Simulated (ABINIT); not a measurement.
# Beyond one shot: SnS2 (P6_3mc), part 3 of 3

How far does self-consistency move the gap of SnS2 (P6_3mc)?

ABINIT 10.8.3; PBEsol and many-body steps on it, plane waves. Known limits of the many-body steps: not at the basis limit; no spin-orbit coupling; coarse k mesh.

So far. Step 8 (evGW0, cycle 4): Against the cycle before, the gap moves by −0.003 eV. Step 11 (evGW, cycle 1): Against G0W0 in ABINIT (3×3×1 mesh, 167 bands, screening to 130.6 eV, Godby-Needs plasmon pole), the gap moves by +0.321 eV.

## (13) Screening, 3×3×1 mesh, 167 bands, screening to 130.6 eV

This step: RPA screening on PBEsol from quasiparticle energies, plane waves, norm-conserving pseudopotentials.

run.abi reads:

```
acell 3*1.0 Angstrom
rprim 
  3.675846880480 -0.000000000020 0.000000000000
  -1.837923440222 3.183376778928 0.000000000000
  0.000000000000 0.000000000000 12.338948620000
ntypat 2
znucl 50 16
natom 6
typat 1 1 2 2 2 2
xred 
  0.333333333333 0.666666666667 0.625000000000
  0.666666666667 0.333333333333 0.125000000000
  0.666666666667 0.333333333333 0.743404120000
  0.333333333333 0.666666666667 0.243404120000
  0.000000000000 0.000000000000 0.006587810000
  0.000000000000 0.000000000000 0.506587810000
pp_dirpath "pseudos"
pseudos "Sn.upf, S.upf"
ecut 38
ngkpt 3 3 1
nshiftk 1
shiftk 0 0 0
kptopt 1
chksymbreak 0
istwfk *1
occopt 1
irdwfk 1
optdriver 3
nband 167
ecuteps 4.8
inclvkb 2
awtr 1
symchi 1
irdqps 1
gwcalctyp 10
nqptdm 2
qptdm 
  0.3333333333 0.0000000000 0.0000000000
  0.3333333333 0.3333333333 0.0000000000
indata_prefix "in"
outdata_prefix "out"
tmpdata_prefix "tmp"
```

mrgscr.stdin reads:

```
2
merged
q0_SCR
out_SCR
1
```

Started as:

```console
OMP_NUM_THREADS=1 mpirun -n 8 abinit run.abi > log; mrgscr < mrgscr.stdin
```

Numbers of over 12 decimals in the logs are rounded to 6 here.

The log of the run:

```text
.Version 10.8.3 of ABINIT. v10.8.2 released Aug 2026.

 Symmetries : space group P6_3 m c (#186); Bravais hP (primitive hexag.)
[... echo of the input left out ...]
== DATASET  1 ==================================================================
-   mpi_nproc: 8, omp_nthreads: 1 (-1 if OMP is not activated)

--- !DatasetInfo
iteration_state: {dtset: 1, }
dimensions: {natom: 6, nkpt: 3, mband: 167, nsppol: 1, nspinor: 1, nspden: 1, mpw: 11033, }
cutoff_energies: {ecut:  38.0, pawecutdg:  -1.0, }
[...]
q-point number  2        q = ( 0.333333, 0.333333, 0.000000) [r.l.u.]
--------------------------------------------------------------------------------
[... chi0 elements left out ...]
  Average fulfillment of the sum rule on Im[epsilon] for q-point    3 :     54.24  [%]

== END DATASET(S) ==============================================================
================================================================================

 -outvars: echo values of variables after computation  --------
           etotal      0.0000000000E+00
            nband         167
             nkpt           3
          spgroup         186
 [... the other variables as echoed above ...]

 Calculation completed.
```

Elapsed: 32 s, on 8 MPI ranks of Arm Neoverse N1, shared host; peak memory 1.8 GiB; 4.2 min of CPU time.

This step gave:

| Property | Result |
| --- | --- |
| plasma frequency | 25.48 eV |
| plane waves in the screening matrix | 497 |

This screening reads the quasiparticle levels of the cycle before.

## (14) evGW, cycle 2

This step: evGW on PBEsol, plane waves, norm-conserving pseudopotentials.

Edit run.abi of step 13 so:

```diff
@@ -27,14 +27,20 @@
 irdwfk 1
-optdriver 3
+optdriver 4
 nband 167
-ecuteps 4.8
-inclvkb 2
-awtr 1
-symchi 1
-irdqps 1
 gwcalctyp 10
-nqptdm 2
-qptdm 
+ecutsigx 38
+symsigma 1
+nkptgw 3
+kptgw 
+  0.0000000000 0.0000000000 0.0000000000
   0.3333333333 0.0000000000 0.0000000000
   0.3333333333 0.3333333333 0.0000000000
+bdgw 
+  23 40
+  23 40
+  23 40
+ecuteps 4.8
+irdscr 1
+ppmodel 1
+irdqps 1
 indata_prefix "in"
```

Started as:

```console
OMP_NUM_THREADS=1 mpirun -n 8 abinit run.abi > log
```

The log of the run:

```text
.Version 10.8.3 of ABINIT. v10.8.2 released Aug 2026.

 Symmetries : space group P6_3 m c (#186); Bravais hP (primitive hexag.)
[... echo of the input left out ...]
== DATASET  1 ==================================================================
-   mpi_nproc: 8, omp_nthreads: 1 (-1 if OMP is not activated)

--- !DatasetInfo
iteration_state: {dtset: 1, }
dimensions: {natom: 6, nkpt: 3, mband: 167, nsppol: 1, nspinor: 1, nspden: 1, mpw: 11033, }
cutoff_energies: {ecut:  38.0, pawecutdg:  -1.0, }
[...]
Convergence of QP corrections
 >>>>> For spin  1 <<<<<
.  kptgw no:  1; Maximum DeltaE = (   0.000   0.000) for band index:  1
.  kptgw no:  2; Maximum DeltaE = (     NaN     NaN) for band index:  1
.  kptgw no:  3; Maximum DeltaE = (   0.003   0.002) for band index:  1

== END DATASET(S) ==============================================================
================================================================================

 -outvars: echo values of variables after computation  --------
           etotal      0.0000000000E+00
            nband         167
             nkpt           3
          spgroup         186
 [... the other variables as echoed above ...]

 Calculation completed.
```

Elapsed: 2.2 min, on 8 MPI ranks; peak memory 4.4 GiB; 17 min of CPU time.

This step gave:

| Item | Value |
| --- | --- |
| quasiparticle gap on the points computed | 3.330 eV |
| gap of the density functional on the mesh | 1.901 eV |
| k of the valence top | 0, 0, 0 |
| k of the conduction bottom | 0.3333, 0, 0 |
| least direct quasiparticle gap on the computed points | 3.345 eV |

Against the cycle before, the gap moves by +0.005 eV.

## (15) The runs together

Times are wall times on 8 MPI ranks of Arm Neoverse N1, shared host, good to a factor of about two. A run's time includes the screening step that it read.

| run | mesh | bands | screening cutoff (eV) | DFT gap (eV) | gap on the mesh (eV) | direct (eV) | ε∞ used | time |
| --- | --- | --- | --- | --- | --- | --- | --- | --- |
| G0W0 | 3×3×1 | 167 | 130.6 | 1.901 | 3.004 | 3.039 | 12.30 | 85 s |
| evGW0, cycle 1 | 3×3×1 | 167 | 130.6 | 1.901 | 3.316 | 3.336 | 12.30 | 3.1 min |
| evGW0, cycle 2 | 3×3×1 | 167 | 130.6 | 1.901 | 3.125 | 3.147 | 12.30 | 3.1 min |
| evGW0, cycle 3 | 3×3×1 | 167 | 130.6 | 1.901 | 3.150 | 3.173 | 12.30 | 3.1 min |
| evGW0, cycle 4 | 3×3×1 | 167 | 130.6 | 1.901 | 3.147 | 3.170 | 12.30 | 3.1 min |
| evGW, cycle 1 | 3×3×1 | 167 | 130.6 | 1.901 | 3.325 | 3.339 | 9.71 | 3.3 min |
| evGW, cycle 2 | 3×3×1 | 167 | 130.6 | 1.901 | 3.330 | 3.345 | 9.44 | 3.4 min |

## (16) Results

| Quantity | Value |
| --- | --- |
| G0W0 | 3.004 eV |
| evGW0, cycle 1 | 3.316 eV |
| evGW0, cycle 2 | 3.125 eV |
| evGW0, cycle 3 | 3.150 eV |
| evGW0, cycle 4 | 3.147 eV |
| evGW, cycle 1 | 3.325 eV |
| evGW, cycle 2 | 3.330 eV |
| known limits | not at the basis limit; no spin-orbit coupling; coarse k mesh |

**Reading.** Only the bands that the input lists are updated; the others, empty or deep, keep the functional's energies or take a rigid shift. The evGW loop starts from the last levels of evGW0, so its cycles and time come on top of those. evGW0 ends at 3.15 eV, +0.14 eV from G0W0, after 4 cycles that took 8.4 min beside the first screening; the last moved the gap by 0.003 eV. evGW ends at 3.33 eV, +0.33 eV from G0W0, after 2 cycles that took 6.7 min beside the first screening; the last moved the gap by 0.005 eV. The first cycle of evGW0 takes the full correction, without the factor Z, so it overshoots the one-shot value. Bands and cutoff are finite, so the gap is not at the basis limit. The miss can reach some tenths of an eV and take either sign; the mesh is an error of its own. In the G0W0 runs levels were corrected at 2 k points alone, so a gap called «on the mesh» is the least over those, and an edge elsewhere would be missed. A denser mesh or path gives a starting gap of 1.32 eV: the GW mesh misses a band edge, so its gaps are not the fundamental one. The 3×3×1 mesh is coarse for this cell, which bears on the long-range parts of exchange and screening. In the updated screening the q = 0 part is built from Kohn-Sham bands under a rigid shift, the other q from the quasiparticle levels. The many-body steps are scalar-relativistic: spin-orbit coupling is not in them.

[Paths, hosts, dates, memory and timing lines, banners, echoed tables and standing remarks are left out of the program output.]

[Logs are printed without paths, hosts, clocks, repeated set-up lines and the standing remarks that a program may print on its own settings, such as how far it seeks lower states.]

[Runs of the session that timed out or met a known fault of the program may be left out.]

[Hosts, paths, dates, database ids (printed as entryN), source tags and the programs' standing remarks are cut or masked in the printed files.]

[G0W0 gaps are taken among the corrected bands and points alone; a level outside them can change the order at an edge.]

[Where the unnamed code stands beside ABINIT at settings called matched, ABINIT's density can come from a denser mesh and the files from another edition; pairs whose starting gaps differed by over 0.03 eV were left out, so agreement reads better than it is.]
